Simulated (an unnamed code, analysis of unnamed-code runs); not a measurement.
**C (Fd-3m): N3V, q = 0**

One charge state (0) of a complex in C (Fd-3m), run in a cell of 216 host atoms with 1 site emptied and 3 N put on sites of the host.

Method: plane-wave PAW DFT, PBEsol; relaxation and single points of a defect supercell, in the unnamed code.

## (1) Set-up

The cell holds 215 atoms: 212 C and 3 N. Cell: a = 10.661 Å, b = 10.661 Å, c = 10.661 Å, α = 90.0°, β = 90.0°, γ = 90.0°. It derives from C (space group Fd-3m). Nearest the centre at fractional (0.417, 0.417, 0.417): N106 at 1.54 Å, N107 at 1.54 Å, C108 at 1.54 Å, N105 at 1.54 Å, C109 at 2.51 Å, C110 at 2.51 Å, C111 at 2.51 Å, C40 at 2.51 Å.

The host's dielectric constants go in as inputs: 5.87 for the electrons alone, 5.87 with the ions, from a response run on this crystal (DFPT, PBEsol) at that run's own cell.

The cell's shortest repeat is 10.7 Å.

Spin is on, and the cell's moment is fixed at 1 μB.

## (2) Relaxing the atoms, PBEsol

Random displacements of about 0.05 Å break the site symmetry at the start, so that the relaxation can reach a distorted minimum if there is one. Forces are taken at the zone centre alone. The electron count is odd, so at least one spin is unpaired; this run locks the moment at 1 μB.

Contents of q0_M1.relax_smeared/input.yaml:

```yaml
crystal:
  lattice:
    - [3.553803, 0.0, 0.0]
    - [0.0, 3.553803, 0.0]
    - [0.0, 0.0, 3.553803]
  atoms:
    - { symbol: C, position: [0.0, 0.0, 0.0] }
    - { symbol: C, position: [0.0, 0.5, 0.5] }
    - { symbol: C, position: [0.5, 0.0, 0.5] }
    - { symbol: C, position: [0.5, 0.5, 0.0] }
    - { symbol: C, position: [0.25, 0.25, 0.25] }
    - { symbol: C, position: [0.25, 0.75, 0.75] }
    - { symbol: C, position: [0.75, 0.25, 0.75] }
    - { symbol: C, position: [0.75, 0.75, 0.25] }
  supercell: [3, 3, 3]
  defects:
    - { vacancy: 108 }
    - { substitution: { at: 104, symbol: "N" } }
    - { substitution: { at: 105, symbol: "N" } }
    - { substitution: { at: 106, symbol: "N" } }
basis:
  ecutwfc: 420
  xc_grid: 2
hamiltonian:
  xc: pbesol
kpoints:
  mp_grid: { grid: [1, 1, 1] }
magnetization:
  spin_polarized: true
  initial_magnetization: 1
  spin_locking: { lock_magnetization: hard }
scf:
  occupations: { method: fermi_dirac, width: 0.01 }
  max_iter: 100
output:
  forces: true
  charged_corrections:
    epsilon: 5.87
    static_epsilon: 5.87
    defect_position: [0.416667, 0.416667, 0.416667]
relax:
  f_tol: 0.01
  max_steps: 80
  random_displacement: { amplitude: 0.05, seed: 7 }
checkpoint:
  write: "../q0_M1.relax_smeared.run"
  compress: false
  write_wavefunctions: true
  write_every: 100000
```

Started as:

```
$ dft run input.yaml --threads 4 --pin off --max-ram 18841MiB --backend cpu --events-out ev --progress --plain --runs-dir out
```

Numbers of over 12 decimals in the logs are rounded to 6 here.

Log:

```text
[... repeated set-up lines and file paths are left out, and long positions are rounded to six places ...]
Engine: dft, aarch64-unknown-linux-gnu
Pseudopotentials: kind: paw
Pseudopotential: C, paw, valence charge 4, recommended cutoff 420 eV (normal), C.paw
Pseudopotential: N, paw, valence charge 5, recommended cutoff 420 eV (normal), N.paw
Functional definition: PBEsol
  exchange = pbesol_x
  correlation = pbesol_c
Crystal: 215 atoms, lattice volume = 1211.836 Å³
Basis set: ecut = 420 eV, 23703 PW (Γ), exchange–correlation on 144×144×144 points (8 copies of the dense FFT grid, shifted against one another)
Bands: 647, of which v1, the nominal top of the filled ones, is band 432 counted from 1 (431 counted from 0)
Symmetry: 1 space group operations
k-points: 1
Non-local potential: C, projectors of the file, l = 0: 2, l = 1: 2, l = 2: 1
Non-local potential: N, projectors of the file, l = 0: 2, l = 1: 2, l = 2: 1
PAW form: soft (Blöchl's): semilocal exchange-correlation on the pseudo side does not see the compensation charge
PAW frozen core: C, regenerated for the run's functional, and the local potential with it (the file was generated under x = pbe(κ = 0.804, μ = 0.219515), c = pbe(β = 0.066725))
PAW frozen core: N, regenerated for the run's functional, and the local potential with it (the file was generated under x = pbe(κ = 0.804, μ = 0.219515), c = pbe(β = 0.066725))
PAW one-centre angular grid: C, 110 points (default); XC on 64 Gauss nodes
PAW one-centre angular grid: N, 110 points (default); XC on 64 Gauss nodes
Initial density: superposition of atomic densities (chi_scale 0.1, normalization cell, long waves kept (reshape's long-wave potential 0.49 eV rms))
Starting moments: Σ|m| = 1 μB on 215 of 215 sites
Initial wavefunctions: pseudopotential atomic-orbital guess
Functional: x = pbesol(κ = 0.804, μ = 0.123457), c = pbesol(β = 0.046)
SCF iter   1: F=—  HF=-53470.625991 eV  |F-HF|=—  |Δ(HF+E_count)|=         —  Δρ=7.12e-2 (↑7.11e-2 ↓7.12e-2)  dr2=1.84e2  dr2_m=2.77e-1  M=1.000 μB ∫|m|=1.005 μB  β_m=0.30  ethr=3.10e-3  ⟨swp⟩=6.0  Hψ=5252  notcnv=0  defer=246
preconditioner: auto → Resta (q_TF=auto, 2.578 Å⁻¹)  ε∞=4.4  [insulator: Δε(μ)=0.404 eV  Ē_g=17.097 eV  σ=0.010 eV  W_gap=1.00  n_scr=364 (ndim 8)  ℏωp=31.3 eV  f_vac=0.000  D(μ)=0.00/eV (n_scr^D=0)  ε∞_Penn≈4.4]
spin=Collinear: Resta preconditioning applied to the charge; magnetization (m = ρ↑ − ρ↓) channel mixes plain (no charge-response kernel on spin).
SCF iter   2: F=—  HF=-53442.476026 eV  |F-HF|=—  |Δ(HF+E_count)|=    2.81e1  Δρ=5.15e-2 (↑5.15e-2 ↓5.15e-2)  dr2=9.51e1  dr2_m=1.86e-1  M=1.000 μB ∫|m|=1.017 μB  β_m=0.65  ethr=3.10e-3  ⟨swp⟩=3.0  Hψ=2366  notcnv=0  defer=418
SCF iter   3: F=—  HF=-53409.745585 eV  |F-HF|=—  |Δ(HF+E_count)|=    3.27e1  Δρ=5.84e-3 (↑5.57e-3 ↓5.84e-3)  dr2=1.19e0  dr2_m=2.83e-3  M=1.000 μB ∫|m|=1.103 μB  β_m=0.63  ethr=3.10e-3  ⟨swp⟩=2.5  Hψ=2367  notcnv=0  defer=418
SCF iter   4: F=—  HF=-53409.700432 eV  |F-HF|=—  |Δ(HF+E_count)|=   4.52e-2  Δρ=2.33e-3 (↑2.33e-3 ↓2.32e-3)  dr2=1.16e-1  dr2_m=3.14e-4  M=1.000 μB ∫|m|=1.112 μB  β_m=0.74  ethr=1.38e-4  ⟨swp⟩=3.0  Hψ=2356  notcnv=0  defer=418
SCF iter   5: F=—  HF=-53409.795363 eV  |F-HF|=—  |Δ(HF+E_count)|=   9.49e-2  Δρ=6.51e-4 (↑6.47e-4 ↓6.51e-4)  dr2=1.06e-2  dr2_m=1.78e-5  M=1.000 μB ∫|m|=1.117 μB  β_m=0.78  ethr=1.34e-5  ⟨swp⟩=2.0  Hψ=1746  notcnv=0  defer=418
SCF iter   6: F=—  HF=-53409.802503 eV  |F-HF|=—  |Δ(HF+E_count)|=   7.14e-3  Δρ=1.29e-4 (↑1.17e-4 ↓1.29e-4)  dr2=4.54e-4  dr2_m=7.06e-6  M=1.000 μB ∫|m|=1.120 μB  β_m=0.76  ethr=1.23e-6  ⟨swp⟩=2.0  Hψ=1752  notcnv=0  defer=418
SCF iter   7: F=—  HF=-53409.804690 eV  |F-HF|=—  |Δ(HF+E_count)|=   2.19e-3  Δρ=3.72e-5 (↑3.56e-5 ↓3.72e-5)  dr2=3.51e-5  dr2_m=7.55e-7  M=1.000 μB ∫|m|=1.120 μB  β_m=0.77  ethr=5.26e-8  ⟨swp⟩=2.0  Hψ=1739  notcnv=0  defer=418
SCF iter   8: F=—  HF=-53409.804706 eV  |F-HF|=—  |Δ(HF+E_count)|=   1.63e-5  Δρ=1.19e-5 (↑1.06e-5 ↓1.19e-5)  dr2=3.45e-6  dr2_m=1.28e-7  M=1.000 μB ∫|m|=1.121 μB  β_m=0.76  ethr=4.06e-9  ⟨swp⟩=3.0  Hψ=1950  notcnv=0  defer=418
SCF iter   9: F=-53409.804707 eV  HF=-53409.804707 eV  |F-HF|=4.53e-8  |Δ(HF+E_count)|=   1.26e-6  Δρ=2.45e-6 (↑2.45e-6 ↓2.25e-6)  dr2=1.35e-7  dr2_m=1.13e-8  M=1.000 μB ∫|m|=1.121 μB  ethr=2.90e-10  ⟨swp⟩=3.5  Hψ=2961  notcnv=0
SCF 1 converged in 9 iterations: F = -53409.804707 eV  dr2 = 1.35e-7
  greatest PAW one-centre occupation: 0.789 electrons in one spin orbital (limit 2), on the N atom at site 104 (counted from 0), in its partial waves of l = 0
relax step   1: F+E_penalty+E_count = -53409.80470749 eV  Δ(F+E_penalty+E_count) = +0.000e0 eV  max|allowed force component| = 3.982e0 eV/Å  Δτ_max = 0.0000 Å  (9 SCF iters, dr2 threshold 2.50e-6 eV, accepted)
[... the SCF cycles and remarks between the steps are left out from here to the last step ...]
relax step   2: F+E_penalty+E_count = -53420.47126311 eV  Δ(F+E_penalty+E_count) = -1.067e1 eV  max|allowed force component| = 1.889e0 eV/Å  Δτ_max = 0.0980 Å  (6 SCF iters, dr2 threshold 1.00e-4 eV, accepted)
relax step   3: F+E_penalty+E_count = -53423.11257217 eV  Δ(F+E_penalty+E_count) = -2.641e0 eV  max|allowed force component| = 2.984e-1 eV/Å  Δτ_max = 0.0562 Å  (5 SCF iters, dr2 threshold 1.00e-4 eV, accepted)
relax step   4: F+E_penalty+E_count = -53423.12518240 eV  Δ(F+E_penalty+E_count) = -1.261e-2 eV  max|allowed force component| = 3.789e-2 eV/Å  Δτ_max = 0.0169 Å  (5 SCF iters, dr2 threshold 5.56e-6 eV, accepted)
relax step   5: F+E_penalty+E_count = -53423.12582522 eV  Δ(F+E_penalty+E_count) = -6.428e-4 eV  max|allowed force component| = 1.505e-2 eV/Å  Δτ_max = 0.0017 Å  (5 SCF iters, accepted)
SCF iter   1: F=—  HF=-53423.123831 eV  |F-HF|=—  |Δ(HF+E_count)|=         —  Δρ=2.17e-5 (↑2.17e-5 ↓2.13e-5)  dr2=1.10e-5  dr2_m=4.38e-8  M=1.000 μB ∫|m|=1.133 μB  β_m=0.30  ethr=1.25e-8  ⟨swp⟩=5.0  Hψ=3005  notcnv=0  defer=418
SCF iter   2: F=—  HF=-53423.125841 eV  |F-HF|=—  |Δ(HF+E_count)|=   2.01e-3  Δρ=1.51e-5 (↑1.51e-5 ↓1.48e-5)  dr2=4.89e-6  dr2_m=2.34e-8  M=1.000 μB ∫|m|=1.133 μB  β_m=0.60  ethr=1.27e-9  ⟨swp⟩=2.0  Hψ=1546  notcnv=0  defer=418
SCF iter   3: F=-53423.125840 eV  HF=-53423.125840 eV  |F-HF|=2.55e-8  |Δ(HF+E_count)|=   1.44e-6  Δρ=1.66e-6 (↑1.66e-6 ↓1.65e-6)  dr2=6.53e-8  dr2_m=5.90e-10  M=1.000 μB ∫|m|=1.133 μB  ethr=1.16e-11  ⟨swp⟩=3.0  Hψ=3993  notcnv=0
SCF 6 converged in 3 iterations: F = -53423.125840 eV  dr2 = 6.53e-8
relax step   6: F+E_penalty+E_count = -53423.12583979 eV  Δ(F+E_penalty+E_count) = -1.457e-5 eV  max|allowed force component| = 3.114e-3 eV/Å  Δτ_max = 0.0004 Å  (3 SCF iters, accepted)
NSCF: frozen V_eff on 1 k-points
the band table was solved once a step of the walk had ended and its energy, with any forces and stress, was formed, with the checks that follow a solve (5311 applications of the Hamiltonian). They found nothing against the state; [...]
SCF converged after 3 iterations
Magnetization: 1.0000 μB (432.0000 up, 431.0000 down)
Absolute magnetization: 1.1334 μB (∫|ρ↑−ρ↓|, with the PAW one-centre terms)
Spin contamination: 0.0029 ħ² per cell (⟨S²⟩ above its minimum at these occupations)
Per-site moments (μB) at R_I (Å): [(0.000169265, 0.634199), (8.518284362075092e-5, 0.633752), (8.517877070413864e-5, 0.633752), [... 212 left out ...]
Free energy (F): -53423.125840 eV
Harris-Foulkes:  -53423.125840 eV  (|F-HF|=2.55e-8)
Internal energy: -53423.125840 eV  (E = F + TS)
E sigma→0 (E₀):  -53423.125840 eV
Fermi energy:    15.033895 (↑ 15.912081, ↓ 14.667475) eV
--- Per-component energies (eV) ---
  E_band       = 3722.522529
  E_kinetic    = 19970.164148
  E_local      = -13462.319515  (includes V_loc(G=0)·N_el)
  E_nonlocal   = 5806.595226
  E_hartree    = 2963.452915
  E_xc         = -10446.435232
  E_vxc        = -13014.447307  (∫ρ·V_xc dr)
  E_paw        = -20585.431697  (= ΣΔE_a)
  E_vpaw       = -1504.378038  (= ΣTr[D̂ρ^β])
  E_aug_tail   = 0.002130  (compensation charges beyond the density's cutoff)
  E_ewald      = -37673.711418
  E_core_change = 4.557604  (= ΣΔE_core)
  E_smearing   = -0.000000  (= −TS)
  E_closure    = 0.000000  (closes the sum)
  Σ components = -53423.125840   (vs F -53423.125840, Δ=0.00e0)
--- Forces (eV/Å), atoms counted from 1 ---
  atom   1  C     -0.00000689    -0.00002394    -0.00022081
  atom   2  C     -0.00001596    -0.00004593     0.00008483
  [... 36 atoms left out ...]
  atom  39  C      0.00301406     0.00293348    -0.00265880
  atom  40  C     -0.00087757     0.00162286     0.00015325
  [... 45 atoms left out ...]
  atom  86  C      0.00264231     0.00265773    -0.00244618
  [... 18 atoms left out ...]
  atom 105  N     -0.00088316    -0.00134931     0.00311437
  atom 106  N     -0.00099489    -0.00280997     0.00060298
  atom 107  N     -0.00259830    -0.00118138     0.00112201
  atom 108  C     -0.00088372    -0.00100890     0.00134672
  atom 109  C     -0.00015196     0.00096095     0.00055174
  atom 110  C      0.00125955    -0.00029512     0.00046916
  atom 111  C     -0.00055249    -0.00054673     0.00097402
  [... 104 atoms left out ...]
  max |Σ_I F_I| component: 8.99e-5 eV/Å
--- Band table (eV) ---
  k-point 0 ↑: bands = ["-8.3695", "-7.5351", "-7.4492", "-7.4492", [... 639 left out ...] "24.0126", "24.0749", "24.0760", "24.0760"]
  k-point 0 ↓: bands = ["-8.3635", "-7.5274", "-7.4442", "-7.4442", [... 639 left out ...] "24.0141", "24.0753", "24.0802", "24.0802"]
--- Relaxed structure (6 steps of the walk, 6 accepted, 0 SCFs on fresh bases) ---
  F+E_penalty+E_count = -53423.12583979 eV   max|allowed force component| = 3.114e-3 eV/Å
  atoms:
    - { symbol: C, position: [0.000125, 0.000117, 1.540911146378527e-5] }
    - { symbol: C, position: [-9.773313440414911e-5, 0.166656, 0.166569] }
    [... 36 atoms left out ...]
    - { symbol: C, position: [0.251750, 0.420773, 0.581833] }
    - { symbol: C, position: [0.250837, 0.583187, 0.420211] }
    [... 45 atoms left out ...]
    - { symbol: C, position: [0.420781, 0.251744, 0.581831] }
    [... 18 atoms left out ...]
    - { symbol: N, position: [0.327865, 0.327860, 0.326027] }
    - { symbol: N, position: [0.327864, 0.507548, 0.505721] }
    - { symbol: N, position: [0.507556, 0.327857, 0.505717] }
    - { symbol: C, position: [0.507473, 0.507466, 0.326107] }
    - { symbol: C, position: [0.413372, 0.583189, 0.582748] }
    - { symbol: C, position: [0.583195, 0.413365, 0.582747] }
    - { symbol: C, position: [0.582266, 0.582258, 0.416596] }
    [... 104 atoms left out ...]
```

Wall time 5.2 min (4 threads of Arm Neoverse V1, shared host); peak memory 4.6 GiB; 20 min of CPU time.

The steps of the relaxation:

| step | energy less that of the first step (eV) | largest force component (eV/Å) |
| --- | --- | --- |
| 1 | 0.0000 | 3.9822 |
| 2 | -10.6666 | 1.8894 |
| 3 | -13.3079 | 0.2984 |
| 4 | -13.3205 | 0.0379 |
| 5 | -13.3211 | 0.0151 |
| 6 | -13.3211 | 0.0031 |

The atoms that moved most (Å, from the sites as typed, ahead of the random displacement, the mean shift of all atoms taken out):

| atom | dx | dy | dz | length |
| --- | --- | --- | --- | --- |
| C108 | 0.078 | 0.078 | -0.078 | 0.135 |
| N106 | -0.060 | 0.079 | 0.060 | 0.116 |
| N107 | 0.079 | -0.060 | 0.060 | 0.116 |
| N105 | -0.060 | -0.060 | -0.079 | 0.116 |
| C16 | 0.017 | 0.017 | -0.042 | 0.048 |
| C86 | 0.042 | 0.017 | -0.017 | 0.048 |
| C39 | 0.017 | 0.042 | -0.017 | 0.048 |
| C82 | 0.022 | 0.027 | -0.022 | 0.041 |

The largest force component ends at 0.0031 eV/Å, within the tolerance of 0.01 eV/Å. The energy fell by 13.32 eV, counted from the randomly displaced start.

Neighbours of the ideal centre at the end:

| atom | distance (Å) |
| --- | --- |
| N105 | 1.651 |
| N106 | 1.654 |
| N107 | 1.654 |
| C108 | 1.675 |
| C16 | 2.487 |
| C39 | 2.489 |
| C86 | 2.489 |
| C102 | 2.495 |
| C103 | 2.495 |
| C111 | 2.497 |
| C31 | 2.504 |
| C78 | 2.504 |
| C40 | 2.506 |
| C88 | 2.506 |
| C109 | 2.508 |
| C110 | 2.508 |

(Continued in part 2 of 2.)

[Logs are printed without paths, hosts, clocks, repeated set-up lines and the standing remarks that a program may print on its own settings, such as how far it seeks lower states.]

[Hosts, paths, dates, database ids (printed as entryN), source tags and the programs' standing remarks are cut or masked in the printed files.]

[A defect's name tells the site on which it was built; relaxed atoms can leave that site.]

[For some hosts the program warned that the k-mesh of the response run may be too coarse for force constants and the static dielectric constant; such warnings are not shown here.]
